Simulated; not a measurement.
# O_i (bond centre) in Si (Fd-3m), charge 0, part 2 of 2

Aim: the structure, spin and electronic states of O_i (bond centre) in Si (Fd-3m) with charge 0. The model is a cell of 216 host atoms with 1 O put in.

Plane-wave PAW DFT, LDA; relaxation and single points of a defect supercell.

So far. Step 2 (Geometry, LDA): Among the bonds that opened: Si105–Si109 2.34 to 3.19 Å.

**3. Levels and charges at this geometry**

Level of this step: plane-wave PAW DFT, LDA; single point of a neutral defect supercell on the structure relaxed with LDA.

This run also reports how far each state near the gap is spread.

File q0.point/input.yaml:

```yaml
crystal:
  checkpoint: "../q0.relax_smeared.run"
  host: checkpoint
basis:
  ecutwfc: 420
  xc_grid: 2
hamiltonian:
  xc: lda
kpoints:
  mp_grid: { grid: [1, 1, 1] }
scf:
  occupations: { method: fermi_dirac, width: 0.01 }
  max_iter: 100
output:
  forces: true
  eigenvalues: true
  charged_corrections:
    epsilon: 13.23
    static_epsilon: 13.23
    defect_position: [0.375, 0.375, 0.375]
  eigenstates: { localisation: true }
  populations: true
  band_densities: [{ bands: [v1, v1] }, { bands: [c1, c1] }]
  write_density: true
  write_potential: true
  volumetric_format: npy
  elf: true
checkpoint:
  write: "../q0.point.run"
  compress: false
  write_wavefunctions: false
  write_every: 100000
```

Started as:

```console
$ dft run input.yaml --threads 4 --pin off --max-ram 14131MiB --backend cpu --events-out ev --progress --plain --runs-dir out
```

Numbers of over 12 decimals in the logs are rounded to 6 here.

The log of the run:

```text
[...]
crystal.checkpoint: the structure is that of <dir>, a `relax` run, at its step 8: its result, under lda at a charge of 0 e; 217 atoms read, 0 with a starting moment; no density is read with it (checkpoint.read); crystal.structure_sha256 for this input is
[...]
Crystal: 217 atoms, lattice volume = 4256.168 Å³
Basis set: ecut = 420 eV, 83119 PW (Γ), exchange–correlation on 240×240×240 points (8 copies of the dense FFT grid, shifted against one another)
Bands: 652, of which v1, the nominal top of the filled ones, is band 435 counted from 1 (434 counted from 0)
Symmetry: 1 space group operations
[...]
k-points: 1
[...]
SCF iter   1: F=—  HF=-132020.212023 eV  |F-HF|=—  |Δ(HF+E_count)|=         —  Δρ=4.01e-3  dr2=4.47e-1  ethr=1.77e-3  ⟨swp⟩=6.0  Hψ=2991  notcnv=0  defer=141
[...]
SCF iter   9: F=-132020.088388 eV  HF=-132020.088388 eV  |F-HF|=1.46e-9  |Δ(HF+E_count)|=   8.67e-9  Δρ=1.51e-7  dr2=2.55e-9  ethr=1.15e-11  ⟨swp⟩=8.0  Hψ=3088  notcnv=0
SCF 1 converged in 9 iterations: F = -132020.088388 eV  dr2 = 2.55e-9
[...]
SCF converged after 9 iterations
Free energy (F): -132020.088388 eV
[...]
Internal energy: -132020.088388 eV  (E = F + TS)
E sigma→0 (E₀):  -132020.088388 eV
Fermi energy:    6.505247 eV
[...]
--- Forces (eV/Å), atoms counted from 1 ---
  atom   1  Si    -0.00010919    -0.00047265    -0.00016465
  atom   2  Si    -0.00074810     0.00022008     0.00025887
  [... 13 atoms left out ...]
  atom  16  Si    -0.00023212    -0.00061825    -0.00139940
  [... 14 atoms left out ...]
  atom  31  Si    -0.00046128     0.00133016    -0.00119303
  [... 46 atoms left out ...]
  atom  78  Si    -0.00168110     0.00078866     0.00053294
  [... 9 atoms left out ...]
  atom  88  Si    -0.00164701    -0.00052784    -0.00043023
  [... 16 atoms left out ...]
  atom 105  Si     0.00267628    -0.00346768     0.00055175
  atom 106  Si     0.00237101     0.00061574     0.00255619
  atom 107  Si     0.00080328    -0.00210680     0.00151671
  atom 108  Si     0.00085563    -0.00113375     0.00317082
  atom 109  Si     0.00111227     0.00389474    -0.00249559
  [... 107 atoms left out ...]
  atom 217  O     -0.00285831     0.00077401    -0.00019040
  max |Σ_I F_I| component: 8.11e-6 eV/Å
--- Band table (eV) ---
[...]
--- Löwdin populations: 217 sites ---
  site symbol       q [e]
     0     Si      3.9634
     1     Si      3.9617
  [... 13 atoms left out ...]
    15     Si      3.9989
  [... 14 atoms left out ...]
    30     Si      4.0081
  [... 46 atoms left out ...]
    77     Si      3.9787
  [... 9 atoms left out ...]
    87     Si      3.9588
  [... 16 atoms left out ...]
   104     Si      3.4321
   105     Si      4.0094
   106     Si      3.9815
   107     Si      3.9947
   108     Si      3.4322
  [... 107 atoms left out ...]
   216      O      6.7495
  spilling = 0.009208 (of n_electrons = 870.000000)
--- Band densities, each state counted as filled ---
  window                                       electrons  max residual (eV)  cut levels
  bands: [v1, v1]                               2.000000             3.1e-9           1
  bands: [c1, c1]                               2.000000             1.1e-4           0
```

It took 5 min on 4 threads of Arm Neoverse N1, shared host; peak memory 6.5 GiB; 20 min of CPU time.

States next to the filling edge at the first k-point, on the run's own zero (eigenstates.tsv). The participation number counts the atoms that a state is spread over, of 217; bands count from 0.

| spin | band | energy (eV) | occupation | participation | largest share on | share |
| --- | --- | --- | --- | --- | --- | --- |
| both | 429 | 5.675 | 2.00 | 148.6 | Si204 | 0.02 |
| both | 430 | 5.713 | 2.00 | 146.5 | Si74 | 0.01 |
| both | 431 | 5.719 | 2.00 | 145.3 | Si112 | 0.01 |
| both | 432 | 6.213 | 2.00 | 211.7 | Si146 | 0.01 |
| both | 433 | 6.235 | 2.00 | 215.9 | Si187 | 0.01 |
| both | 434 | 6.236 | 2.00 | 215.9 | Si204 | 0.01 |
| both | 435 | 6.768 | 0.00 | 197.5 | Si109 | 0.01 |
| both | 436 | 6.810 | 0.00 | 206.4 | Si66 | 0.01 |
| both | 437 | 6.810 | 0.00 | 204.9 | Si216 | 0.01 |
| both | 438 | 6.816 | 0.00 | 191.0 | Si200 | 0.01 |
| both | 439 | 6.817 | 0.00 | 177.8 | Si66 | 0.01 |

Under LDA at the zone centre alone, the highest filled state is spread over 216 of 217 atoms, and the lowest empty one, 0.53 eV above it, is spread over 198 of 217 atoms.

Löwdin populations of the atoms near the centre, and their excess over far atoms of the same element, which can also hold differences between inequivalent host sites (the log counts sites from 0):

| atom | distance from the centre (Å) | electrons | excess |
| --- | --- | --- | --- |
| O217 | 0.31 | 6.750 | - |
| Si109 | 1.59 | 3.432 | -0.531 |
| Si105 | 1.59 | 3.432 | -0.531 |
| Si106 | 3.03 | 4.009 | 0.046 |
| Si31 | 3.04 | 4.008 | 0.045 |
| Si16 | 3.07 | 3.999 | 0.035 |
| Si108 | 3.08 | 3.995 | 0.031 |
| Si107 | 3.12 | 3.981 | 0.018 |

Smooth density of the highest filled band in the ac plane at fractional y = 0.375, through the centre, with atoms of O within 0.45 Å of it.

Ten steps, logarithmic in the rise over the least value, from '0' (0.00 × 1e-3 Å⁻³) to '9' (3.17 × 1e-3 Å⁻³), each cell a mean:
```
85322221236899974211211246899864211212257999
64211221236899753111211247898752111222257998
20002332002455410002331013555310012321013554
00135776311122100146775311222100257775211221
12468998632222223579997532222223689997422222
12478987421122123579986421122223589986311111
10135653100123200245542000233200145542000232
53101221002567642012220013577641112210024677
75321111135899974211221236899964222222357999
64211111236898753111222235898752111212357998
20001331002455310002332001344310012320014554
00135676310122100135776422221100246764211221
12468998632111112468998543222223689997422222
22478987421001123457776421122223689975311121
10135553100122112213432000233200245541001232
53112221002456643111110013577641012210014677
75321221235788864100011246899864222212357999
64211122236888753000111246898752111212357998
20001221002455310002221003555310012320014554
00135675301222100246765211221000256764211221
22468998531222223579997532122123689997422222
23478987421122223579986421112123689975311122
10135553100123200145542000233200245541001232
52112221002467642012210013577631012210014677
```
Columns run along a (16.2 Å), rows up along c (16.2 Å). Atoms in or near the plane, at fractional coordinates: O at (0.39, 0.37).

Smooth density of the lowest empty band in the ac plane at fractional y = 0.375, through the centre, with atoms of O within 0.45 Å of it.

Ten steps, logarithmic in the rise over the least value, from '0' (0.01 × 1e-3 Å⁻³) to '9' (1.29 × 1e-3 Å⁻³), each cell a mean:
```
41245665531466522456777652355224678887642676
24677765203543456788877642433467888876415664
67777764202467888889886422467778888765312345
87776653467788888887764345677777655433456778
87533322688888876533431466777753246533688888
63356642688887643567751567766413677624788887
25787623677764257888632566542256765236788875
57875235665423578764235654245666422467776531
55423456653256554324566764367641246667664245
22456665432443345677777775344334666665423333
66667765334677888888888888877666666542123556
76655544678899998877776899888765433223567777
64235425899999988654456899887632565426888887
42577625899999875432246888875247876347899886
37887415789998737984357787641578863267888763
68864146777766527864678876324677524678887532
66423567765443445677888875256532357788875356
32357777753543467889888763433335678877643555
45677899886656778899987643456667778875301223
65555778999888777777765566677766555544444566
53256636999987764334424677776532444225777776
32688853788876425677634677764157775336888776
15787623566642478886414666522688852367777653
34432245553245677642356654145676335777765222
```
Columns run along a (16.2 Å), rows up along c (16.2 Å). Atoms in or near the plane, at fractional coordinates: O at (0.39, 0.37).

Electrostatic potential energy in the ac plane at fractional y = 0.375, through the centre, with atoms of O within 0.45 Å of it. With pseudopotentials it is smooth inside the atoms' cores, unlike the true potential.

Ten even steps from '0' (-21 eV) to '9' (10 eV), each cell a mean:
```
35899999987775336899999987765347899999987764
89999999862147889999999741157889999998731268
99999987763257999999877753368999999877643478
99998731268889999998621478899999998511578899
99877642478999999877642579999998777633689999
97411578899999987312688999999986203788999999
77533689999998777434789999998776435799999987
14788999999974115788999999974015789999999862
35799999987775336899999987765347899999987764
89999999862137889999999862147889999998731268
99999987763247999999876665468999999877643478
99998731268889999998620158899999997511578899
99877642478999999877653579999998777533689999
97411578899999998755678999999986214788999999
77533689999999971016899999988776435799999987
14788999999987762138999999873026889999999862
35799999988776678999999987764247899999987764
89999999852147889999999741157889999998731268
99999987752258999999877753368999999877642478
99998731467889999998521478899999997411578899
99877642479999998877643589999998777533689999
97411578899999987312688999999986214788999999
77523689999998776424789999998776335799999987
14788999999975125788999999873126889999999862
```
Columns run along a (16.2 Å; values clipped at the 3rd and 97th percentile), rows up along c (16.2 Å). Atoms in or near the plane, at fractional coordinates: O at (0.39, 0.37).

From the caveats of place-levels on the LDA run of this state at the zone centre alone, each cut to its opening words:

- charge 0: its only k-point is the zone centre, where a defect's energies can be off by tenths of an eV or more

**4. Results**

| Item | Value |
| --- | --- |
| charge | 0 |
| total moment | none, the run has no spin polarisation |
| energy gained in the first finished relaxation of this state as set up | 19.73 eV, from the start as set up |
| largest displacement from the places given at the start | 0.42 Å |
| neighbours of O217 | Si 1.62, Si 1.62, Si 2.92, Si 2.95, Si 3.07, Si 3.12 Å |
| highest filled state at the first k-point | spread over 216 of 217 atoms |
| lowest empty state at the first k-point | 0.53 eV above it, spread over 198 of 217 atoms |

What this shows: At charge 0 the cell relaxes by 19.73 eV from its start (a figure that depends in part on that start) in its first finished relaxation; after the last one (LDA) atoms stand up to 0.42 Å from the places given at the start; at the first k-point the highest filled state is spread over 216 of 217 atoms and the lowest empty one lies 0.53 eV above it. place-levels (LDA) holds charge 0 at 0 μB (lowest) and 2 μB (0.51 eV over the lowest). The energy fell by 19.732 eV from the randomly displaced start; against the sites as typed, Si109 ends farthest off, by 0.42 Å. Limits: LDA makes the gap too small and tends to spread out bound carriers.

[Logs are printed without paths, hosts, clocks, repeated set-up lines and the standing remarks that a program may print on its own settings, such as how far it seeks lower states.]

[Hosts, paths, dates, database ids (printed as entryN), source tags and the programs' standing remarks are cut or masked in the printed files.]

[A defect's name tells the site on which it was built; relaxed atoms can leave that site.]

[For some hosts the program warned that the k-mesh of the response run may be too coarse for force constants and the static dielectric constant; such warnings are not shown here.]
